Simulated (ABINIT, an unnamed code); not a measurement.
# NaHO (P4/nmm): G0W0 with ABINIT, start to end, part 2 of 3

Wanted: ground state, empty states, screening and self-energy for NaHO (P4/nmm).

ABINIT 10.8.3; LDA and many-body steps on it, plane waves. Known limits of the many-body steps: not at the basis limit; coarse k mesh.

So far. Step 2 (Ground state): The gap is indirect, with the least direct gap 0.05 eV higher.

**3. Bands along the symmetry lines**

Level of this step: DFT, LDA, plane waves, norm-conserving pseudopotentials (ABINIT).

Levels along a band path, at the cheap level, show where the edges lie and whether the meshes to come will hold them.

Input file run.abi:

```
acell 3*1.0 Angstrom
rprim 
  4.410346716200 0.000000000000 0.000000000000
  0.000000000000 4.410346716200 0.000000000000
  0.000000000000 0.000000000000 3.215392708200
ntypat 3
znucl 11 1 8
natom 6
typat 1 1 2 2 3 3
xred 
  0.000000000000 0.000000000000 0.000000000000
  0.500000000000 0.500000000000 0.000000000000
  0.000000000000 0.500000000000 0.535675870000
  0.500000000000 0.000000000000 0.464324130000
  0.000000000000 0.500000000000 0.235235840000
  0.500000000000 0.000000000000 0.764764160000
pp_dirpath "pseudos"
pseudos "Na.upf, H.upf, O.upf"
ecut 38
iscf -2
irdden 1
kptopt 0
nkpt 75
kpt 
  0.00000000 0.00000000 0.00000000
  0.00000000 0.06250000 0.00000000
  0.00000000 0.12500000 0.00000000
  0.00000000 0.18750000 0.00000000
  0.00000000 0.25000000 0.00000000
  0.00000000 0.31250000 0.00000000
  0.00000000 0.37500000 0.00000000
  0.00000000 0.43750000 0.00000000
  0.00000000 0.50000000 0.00000000
  0.06250000 0.50000000 0.00000000
  0.12500000 0.50000000 0.00000000
  0.18750000 0.50000000 0.00000000
  0.25000000 0.50000000 0.00000000
  0.31250000 0.50000000 0.00000000
  0.37500000 0.50000000 0.00000000
  0.43750000 0.50000000 0.00000000
  0.50000000 0.50000000 0.00000000
  0.43750000 0.43750000 0.00000000
  0.37500000 0.37500000 0.00000000
  0.31250000 0.31250000 0.00000000
  0.25000000 0.25000000 0.00000000
  0.18750000 0.18750000 0.00000000
  0.12500000 0.12500000 0.00000000
  0.06250000 0.06250000 0.00000000
  0.00000000 0.00000000 0.00000000
  0.00000000 0.00000000 0.06250000
  0.00000000 0.00000000 0.12500000
  0.00000000 0.00000000 0.18750000
  0.00000000 0.00000000 0.25000000
  0.00000000 0.00000000 0.31250000
  0.00000000 0.00000000 0.37500000
  0.00000000 0.00000000 0.43750000
  0.00000000 0.00000000 0.50000000
  0.00000000 0.06250000 0.50000000
  0.00000000 0.12500000 0.50000000
  0.00000000 0.18750000 0.50000000
  0.00000000 0.25000000 0.50000000
  0.00000000 0.31250000 0.50000000
  0.00000000 0.37500000 0.50000000
  0.00000000 0.43750000 0.50000000
  0.00000000 0.50000000 0.50000000
  0.06250000 0.50000000 0.50000000
  0.12500000 0.50000000 0.50000000
  0.18750000 0.50000000 0.50000000
  0.25000000 0.50000000 0.50000000
  0.31250000 0.50000000 0.50000000
  0.37500000 0.50000000 0.50000000
  0.43750000 0.50000000 0.50000000
  0.50000000 0.50000000 0.50000000
  0.43750000 0.43750000 0.50000000
  0.37500000 0.37500000 0.50000000
  0.31250000 0.31250000 0.50000000
  0.25000000 0.25000000 0.50000000
  0.18750000 0.18750000 0.50000000
  0.12500000 0.12500000 0.50000000
  0.06250000 0.06250000 0.50000000
  0.00000000 0.00000000 0.50000000
  0.00000000 0.50000000 0.00000000
  0.00000000 0.50000000 0.06250000
  0.00000000 0.50000000 0.12500000
  0.00000000 0.50000000 0.18750000
  0.00000000 0.50000000 0.25000000
  0.00000000 0.50000000 0.31250000
  0.00000000 0.50000000 0.37500000
  0.00000000 0.50000000 0.43750000
  0.00000000 0.50000000 0.50000000
  0.50000000 0.50000000 0.00000000
  0.50000000 0.50000000 0.06250000
  0.50000000 0.50000000 0.12500000
  0.50000000 0.50000000 0.18750000
  0.50000000 0.50000000 0.25000000
  0.50000000 0.50000000 0.31250000
  0.50000000 0.50000000 0.37500000
  0.50000000 0.50000000 0.43750000
  0.50000000 0.50000000 0.50000000
istwfk *1
nband 23
nbdbuf 2
tolwfr 1e-08
nstep 40
prtwf 0
prtvol 0
indata_prefix "in"
outdata_prefix "out"
tmpdata_prefix "tmp"
```

The run is started by

```bash
> OMP_NUM_THREADS=1 mpirun -n 4 abinit run.abi > log
```

Numbers of over 12 decimals in the logs are rounded to 6 here.

What it wrote:

```text
.Version 10.8.3 of ABINIT. v10.8.2 released Aug 2026.

 Symmetries : space group P4/n m m (#129); Bravais tP (primitive tetrag.)
[... echo of the input left out ...]
== DATASET  1 ==================================================================
-   mpi_nproc: 4, omp_nthreads: 1 (-1 if OMP is not activated)

--- !DatasetInfo
iteration_state: {dtset: 1, }
dimensions: {natom: 6, nkpt: 75, mband: 23, nsppol: 1, nspinor: 1, nspden: 1, mpw: 4789, }
cutoff_energies: {ecut:  38.0, pawecutdg:  -1.0, }
electrons: {nelect:   3.20000000E+01, charge:   0.00000000E+00, occopt:   1.00000000E+00, tsmear:   1.00000000E-02, }

 Real(R)+Recip(G) space primitive vectors, cartesian coordinates (Bohr,Bohr^-1):
 R(1)=  8.3343474  0.0000000  0.0000000  G(1)=  0.1199854  0.0000000  0.0000000
 R(2)=  0.0000000  8.3343474  0.0000000  G(2)=  0.0000000  0.1199854  0.0000000
 R(3)=  0.0000000  0.0000000  6.0762116  G(3)=  0.0000000  0.0000000  0.1645762
 Unit cell volume ucvol=  4.2206184E+02 bohr^3
 Angles (23,13,12)=  9.00000000E+01  9.00000000E+01  9.00000000E+01 degrees

 getcut: wavevector=  0.0000  0.0000  0.0000  ngfft=  48  48  36
         ecut(hartree)=     38.000   => boxcut(ratio)=   2.07545

--- Pseudopotential description ------------------------------------------------
- Na Generated using ONCVPSP code by D. R. Hamann
- 11.00000   9.00000  180309                  znucl, zion, pspdat
12 -1012 1 -1 1968                            pspcod,pspxc,lmax,lloc,mmax
     nproj     2     2     0
  pspatm : epsatm=    9.37365322
         --- l  ekb(1:nproj) -->
             0    2.664741   -0.674314
             1   -6.796556   -2.419774
 pspatm: atomic psp has been read  and splines computed

- H Generated using ONCVPSP code by D. R. Hamann
-  1.00000   1.00000  180309                  znucl, zion, pspdat
12 -1012 1 -1 1180                            pspcod,pspxc,lmax,lloc,mmax
     nproj     2     1     0
  pspatm : epsatm=    0.35439867
         --- l  ekb(1:nproj) -->
             0   -1.665338   -0.519510
             1   -0.275071
 pspatm: atomic psp has been read  and splines computed

- O Generated using ONCVPSP code by D. R. Hamann
-  8.00000   6.00000  201201                  znucl, zion, pspdat
12 -1012 2 -1 926                             pspcod,pspxc,lmax,lloc,mmax
     nproj     2     2     1
  pspatm : epsatm=    6.27558587
         --- l  ekb(1:nproj) -->
[...]
2   -1.033686
 pspatm: atomic psp has been read  and splines computed

--------------------------------------------------------------------------------

================================================================================
 prteigrs : about to open file out_EIG
 Non-SCF case, kpt    1 (  0.00000  0.00000  0.00000), residuals and eigenvalues=
  1.17E-09  2.03E-09  2.86E-09  3.76E-09  6.83E-09  3.11E-09  1.39E-09  5.06E-09
[...]
-4.7487E-02 -4.7487E-02 -4.4390E-02 -4.4390E-02  2.8921E-01  2.8921E-01
  3.2737E-01  3.2737E-01  3.7413E-01  3.7413E-01  4.7148E-01

--- !ResultsGS
iteration_state: {dtset: 1, }
comment   : Summary of ground state results
lattice_vectors:
- [  8.3343474,   0.0000000,   0.0000000, ]
- [  0.0000000,   8.3343474,   0.0000000, ]
- [  0.0000000,   0.0000000,   6.0762116, ]
lattice_lengths: [   8.33435,    8.33435,    6.07621, ]
lattice_angles: [ 90.000,  90.000,  90.000, ] # degrees, (23, 13, 12)
lattice_volume:   4.2206184E+02
convergence: {deltae:  0.000E+00, res2:  0.000E+00, residm:  9.992E-09, diffor:  0.000E+00, }
etotal    :  -1.25525007E+02
entropy   :   0.00000000E+00
fermie    :  -2.23182530E-02
cartesian_stress_tensor: null
pressure_GPa: null
xred      :
- [  0.0000E+00,   0.0000E+00,   0.0000E+00, Na]
- [  5.0000E-01,   5.0000E-01,   0.0000E+00, Na]
- [  0.0000E+00,   5.0000E-01,   5.3568E-01,  H]
- [  5.0000E-01,   0.0000E+00,   4.6432E-01,  H]
- [  0.0000E+00,   5.0000E-01,   2.3524E-01,  O]
- [  5.0000E-01,   0.0000E+00,   7.6476E-01,  O]
cartesian_forces: null
force_length_stats: {min: null, max: null, mean: null, }

 Integrated electronic density in atomic spheres:
 ------------------------------------------------
 Atom  Sphere_radius  Integrated_density
[...]
================================================================================

 ----iterations are completed or convergence reached----

 Mean square residual over all n,k,spin=   41.425E-10; max=  99.915E-10
 reduced coordinates (array xred) for    6 atoms
[...]
0.000000000000      0.500000000000      0.235235840000
       0.500000000000      0.000000000000      0.764764160000

 cartesian coordinates (angstrom) at end:
    1      0.000000     0.000000     0.000000
    2      2.205173     2.205173     0.000000
    3      0.000000     2.205173     1.722408
    4      2.205173     0.000000     1.492984
    5      0.000000     2.205173     0.756376
    6      2.205173     0.000000     2.459017
 length scales=  1.889726125908  1.889726125908  1.889726125908 bohr
              =  1.000000000000  1.000000000000  1.000000000000 angstroms
 prteigrs : about to open file out_EIG
 Eigenvalues (hartree) for nkpt=  75  k points:
 kpt#   1, nband= 23, wtk=  1.00000, kpt=  0.0000  0.0000  0.0000 (reduced coord)
[...]
kpt#   2, nband= 23, wtk=  1.00000, kpt=  0.0000  0.0625  0.0000 (reduced coord)
[...]
kpt#   3, nband= 23, wtk=  1.00000, kpt=  0.0000  0.1250  0.0000 (reduced coord)
[...]
kpt#  74, nband= 23, wtk=  1.00000, kpt=  0.5000  0.5000  0.4375 (reduced coord)
[...]
0.28911    0.28911    0.32119    0.32119    0.37821    0.37821    0.47565
 kpt#  75, nband= 23, wtk=  1.00000, kpt=  0.5000  0.5000  0.5000 (reduced coord)
  -1.79454   -1.79454   -0.78937   -0.78937   -0.78847   -0.78847   -0.78150   -0.78150
  -0.61885   -0.61885   -0.20523   -0.20523   -0.04749   -0.04749   -0.04439   -0.04439
   0.28921    0.28921    0.32737    0.32737    0.37413    0.37413    0.47148

== END DATASET(S) ==============================================================
================================================================================

 -outvars: echo values of variables after computation  --------
            nband          23
             nkpt          75
          spgroup         129
 [... the other variables as echoed above ...]

 Calculation completed.
```

This step gave:

| Item | Value |
| --- | --- |
| gap | 3.194 eV |
| k of the valence top | 0.5, 0.5, 0 |
| k of the conduction bottom | 0, 0, 0 |
| least direct gap | 3.241 eV |

The gap is 3.194 eV, as in the run before at this level.

The electronic bands at the labelled points (eV, zero at the top of the highest filled band):

```csv
point,band 13,band 14,band 15,band 16,band 17,band 18,band 19,band 20
Γ,-1.24,-1.24,-0.05,-0.05,3.19,7.28,8.47,11.60
halfway,-1.31,-1.09,-0.58,-0.24,4.10,6.98,8.59,10.77
X,-1.18,-1.18,-0.69,-0.69,5.72,5.72,9.43,9.43
halfway,-1.69,-1.69,-0.24,-0.24,5.86,5.86,8.84,8.84
M,-2.00,-2.00,0.00,0.00,6.00,6.00,8.45,8.45
halfway,-1.64,-1.19,-0.68,-0.02,4.65,6.82,8.45,9.76
Γ,-1.24,-1.24,-0.05,-0.05,3.19,7.28,8.47,11.60
halfway,-0.97,-0.97,-0.08,-0.08,4.66,8.91,9.29,11.31
Z,-0.46,-0.46,-0.34,-0.34,6.47,9.04,10.49,11.04
halfway,-0.50,-0.43,-0.43,-0.34,6.75,8.76,9.56,10.81
R,-0.53,-0.53,-0.37,-0.37,7.51,7.51,10.13,10.13
halfway,-0.60,-0.60,-0.49,-0.49,7.95,7.95,10.00,10.00
A,-0.68,-0.68,-0.60,-0.60,8.48,8.48,9.52,9.52
halfway,-0.57,-0.47,-0.46,-0.45,7.11,8.97,9.50,9.94
Z,-0.46,-0.46,-0.34,-0.34,6.47,9.04,10.49,11.04
jump to X,-1.18,-1.18,-0.69,-0.69,5.72,5.72,9.43,9.43
halfway,-0.84,-0.84,-0.53,-0.53,6.75,6.75,10.02,10.02
R,-0.53,-0.53,-0.37,-0.37,7.51,7.51,10.13,10.13
jump to M,-2.00,-2.00,0.00,0.00,6.00,6.00,8.45,8.45
halfway,-1.55,-1.55,-0.10,-0.10,7.67,7.67,8.46,8.46
A,-0.68,-0.68,-0.60,-0.60,8.48,8.48,9.52,9.52
```

**4. Empty states on the mesh, 2×2×4 mesh, 127 bands**

The sums over transitions need many empty states on a uniform mesh; this step solves for them.

Input file run.abi:

```
acell 3*1.0 Angstrom
rprim 
  4.410346716200 0.000000000000 0.000000000000
  0.000000000000 4.410346716200 0.000000000000
  0.000000000000 0.000000000000 3.215392708200
ntypat 3
znucl 11 1 8
natom 6
typat 1 1 2 2 3 3
xred 
  0.000000000000 0.000000000000 0.000000000000
  0.500000000000 0.500000000000 0.000000000000
  0.000000000000 0.500000000000 0.535675870000
  0.500000000000 0.000000000000 0.464324130000
  0.000000000000 0.500000000000 0.235235840000
  0.500000000000 0.000000000000 0.764764160000
pp_dirpath "pseudos"
pseudos "Na.upf, H.upf, O.upf"
ecut 38
ngkpt 2 2 4
nshiftk 1
shiftk 0 0 0
kptopt 1
chksymbreak 0
iscf -2
irdden 1
istwfk *1
nband 127
nbdbuf 10
tolwfr 1e-09
nstep 60
prtvol 0
indata_prefix "in"
outdata_prefix "out"
tmpdata_prefix "tmp"
```

What it wrote:

```text
.Version 10.8.3 of ABINIT. v10.8.2 released Aug 2026.

 Symmetries : space group P4/n m m (#129); Bravais tP (primitive tetrag.)
[... echo of the input left out ...]
== DATASET  1 ==================================================================
-   mpi_nproc: 4, omp_nthreads: 1 (-1 if OMP is not activated)

--- !DatasetInfo
iteration_state: {dtset: 1, }
dimensions: {natom: 6, nkpt: 9, mband: 127, nsppol: 1, nspinor: 1, nspden: 1, mpw: 4789, }
cutoff_energies: {ecut:  38.0, pawecutdg:  -1.0, }
electrons: {nelect:   3.20000000E+01, charge:   0.00000000E+00, occopt:   1.00000000E+00, tsmear:   1.00000000E-02, }

 Real(R)+Recip(G) space primitive vectors, cartesian coordinates (Bohr,Bohr^-1):
 R(1)=  8.3343474  0.0000000  0.0000000  G(1)=  0.1199854  0.0000000  0.0000000
 R(2)=  0.0000000  8.3343474  0.0000000  G(2)=  0.0000000  0.1199854  0.0000000
 R(3)=  0.0000000  0.0000000  6.0762116  G(3)=  0.0000000  0.0000000  0.1645762
 Unit cell volume ucvol=  4.2206184E+02 bohr^3
 Angles (23,13,12)=  9.00000000E+01  9.00000000E+01  9.00000000E+01 degrees

 getcut: wavevector=  0.0000  0.0000  0.0000  ngfft=  48  48  36
         ecut(hartree)=     38.000   => boxcut(ratio)=   2.07545

--- Pseudopotential description ------------------------------------------------
- Na Generated using ONCVPSP code by D. R. Hamann
- 11.00000   9.00000  180309                  znucl, zion, pspdat
12 -1012 1 -1 1968                            pspcod,pspxc,lmax,lloc,mmax
     nproj     2     2     0
  pspatm : epsatm=    9.37365322
         --- l  ekb(1:nproj) -->
             0    2.664741   -0.674314
             1   -6.796556   -2.419774
 pspatm: atomic psp has been read  and splines computed

- H Generated using ONCVPSP code by D. R. Hamann
-  1.00000   1.00000  180309                  znucl, zion, pspdat
12 -1012 1 -1 1180                            pspcod,pspxc,lmax,lloc,mmax
     nproj     2     1     0
  pspatm : epsatm=    0.35439867
         --- l  ekb(1:nproj) -->
             0   -1.665338   -0.519510
             1   -0.275071
 pspatm: atomic psp has been read  and splines computed

- O Generated using ONCVPSP code by D. R. Hamann
-  8.00000   6.00000  201201                  znucl, zion, pspdat
12 -1012 2 -1 926                             pspcod,pspxc,lmax,lloc,mmax
     nproj     2     2     1
  pspatm : epsatm=    6.27558587
         --- l  ekb(1:nproj) -->
[...]
2   -1.033686
 pspatm: atomic psp has been read  and splines computed

--------------------------------------------------------------------------------

================================================================================
 prteigrs : about to open file out_EIG
 Non-SCF case, kpt    1 (  0.00000  0.00000  0.00000), residuals and eigenvalues=
  7.09E-10  6.27E-11  4.15E-10  1.77E-10  3.19E-10  3.85E-10  2.43E-10  4.22E-10
[...]
1.14E-06  5.09E-06  6.12E-06  9.37E-05  1.17E-04  1.64E-04  3.58E-04
 -1.7951E+00 -1.7944E+00 -7.8697E-01 -7.8647E-01 -7.8647E-01 -7.8572E-01
 -7.8240E-01 -7.8240E-01 -6.3984E-01 -6.2653E-01 -1.4476E-01 -1.3445E-01
 -6.8072E-02 -6.8072E-02 -2.4032E-02 -2.4032E-02  9.5073E-02  2.4510E-01
[...]
2.6606E+00  2.6814E+00  2.6854E+00  2.7038E+00  2.7038E+00  2.8548E+00
  2.8586E+00  2.8586E+00  2.8633E+00  2.9089E+00  2.9339E+00  2.9418E+00
  2.9706E+00
 prteigrs : prtvol=0 or 1, do not print more k-points.

--- !ResultsGS
iteration_state: {dtset: 1, }
comment   : Summary of ground state results
lattice_vectors:
- [  8.3343474,   0.0000000,   0.0000000, ]
- [  0.0000000,   8.3343474,   0.0000000, ]
- [  0.0000000,   0.0000000,   6.0762116, ]
lattice_lengths: [   8.33435,    8.33435,    6.07621, ]
lattice_angles: [ 90.000,  90.000,  90.000, ] # degrees, (23, 13, 12)
lattice_volume:   4.2206184E+02
convergence: {deltae:  0.000E+00, res2:  0.000E+00, residm:  9.992E-10, diffor:  0.000E+00, }
etotal    :  -1.25525007E+02
entropy   :   0.00000000E+00
fermie    :  -2.23182530E-02
cartesian_stress_tensor: null
pressure_GPa: null
xred      :
- [  0.0000E+00,   0.0000E+00,   0.0000E+00, Na]
- [  5.0000E-01,   5.0000E-01,   0.0000E+00, Na]
- [  0.0000E+00,   5.0000E-01,   5.3568E-01,  H]
- [  5.0000E-01,   0.0000E+00,   4.6432E-01,  H]
- [  0.0000E+00,   5.0000E-01,   2.3524E-01,  O]
- [  5.0000E-01,   0.0000E+00,   7.6476E-01,  O]
cartesian_forces: null
force_length_stats: {min: null, max: null, mean: null, }

 Integrated electronic density in atomic spheres:
 ------------------------------------------------
 Atom  Sphere_radius  Integrated_density
[...]
================================================================================

 ----iterations are completed or convergence reached----

 Mean square residual over all n,k,spin=   35.376E-11; max=  99.919E-11
 reduced coordinates (array xred) for    6 atoms
[...]
0.000000000000      0.500000000000      0.235235840000
       0.500000000000      0.000000000000      0.764764160000

 cartesian coordinates (angstrom) at end:
    1      0.000000     0.000000     0.000000
    2      2.205173     2.205173     0.000000
    3      0.000000     2.205173     1.722408
    4      2.205173     0.000000     1.492984
    5      0.000000     2.205173     0.756376
    6      2.205173     0.000000     2.459017
 length scales=  1.889726125908  1.889726125908  1.889726125908 bohr
              =  1.000000000000  1.000000000000  1.000000000000 angstroms
 prteigrs : about to open file out_EIG
 Eigenvalues (hartree) for nkpt=   9  k points:
 kpt#   1, nband=127, wtk=  0.06250, kpt=  0.0000  0.0000  0.0000 (reduced coord)
[...]
2.56659    2.57828    2.58686    2.62663    2.63866    2.65135    2.65135    2.65318
   2.65318    2.65368    2.66061    2.68142    2.68542    2.70380    2.70380    2.85482
   2.85862    2.85862    2.86329    2.90887    2.93392    2.94176    2.97059
 prteigrs : prtvol=0 or 1, do not print more k-points.

== END DATASET(S) ==============================================================
================================================================================

 -outvars: echo values of variables after computation  --------
            nband         127
             nkpt           9
          spgroup         129
 [... the other variables as echoed above ...]

 Calculation completed.
```

This step gave:

- gap: 3.194 eV
- k of the valence top: 0.5, 0.5, 0
- k of the conduction bottom: 0, 0, 0
- least direct gap: 3.241 eV
- k points computed: 9
- lowest point of the top converged band, above the valence top: 73.4424 eV

On this mesh the gap is 3.194 eV.

(Continued in part 3 of 3.)

[Paths, hosts, dates, memory and timing lines, banners, echoed tables and standing remarks are left out of the program output.]

[Logs are printed without paths, hosts, clocks, repeated set-up lines and the standing remarks that a program may print on its own settings, such as how far it seeks lower states.]

[Runs of the session that timed out or met a known fault of the program may be left out.]

[Hosts, paths, dates, database ids (printed as entryN), source tags and the programs' standing remarks are cut or masked in the printed files.]

[G0W0 gaps are taken among the corrected bands and points alone; a level outside them can change the order at an edge.]

[Where the unnamed code stands beside ABINIT at settings called matched, ABINIT's density can come from a denser mesh and the files from another edition; pairs whose starting gaps differed by over 0.03 eV were left out, so agreement reads better than it is.]
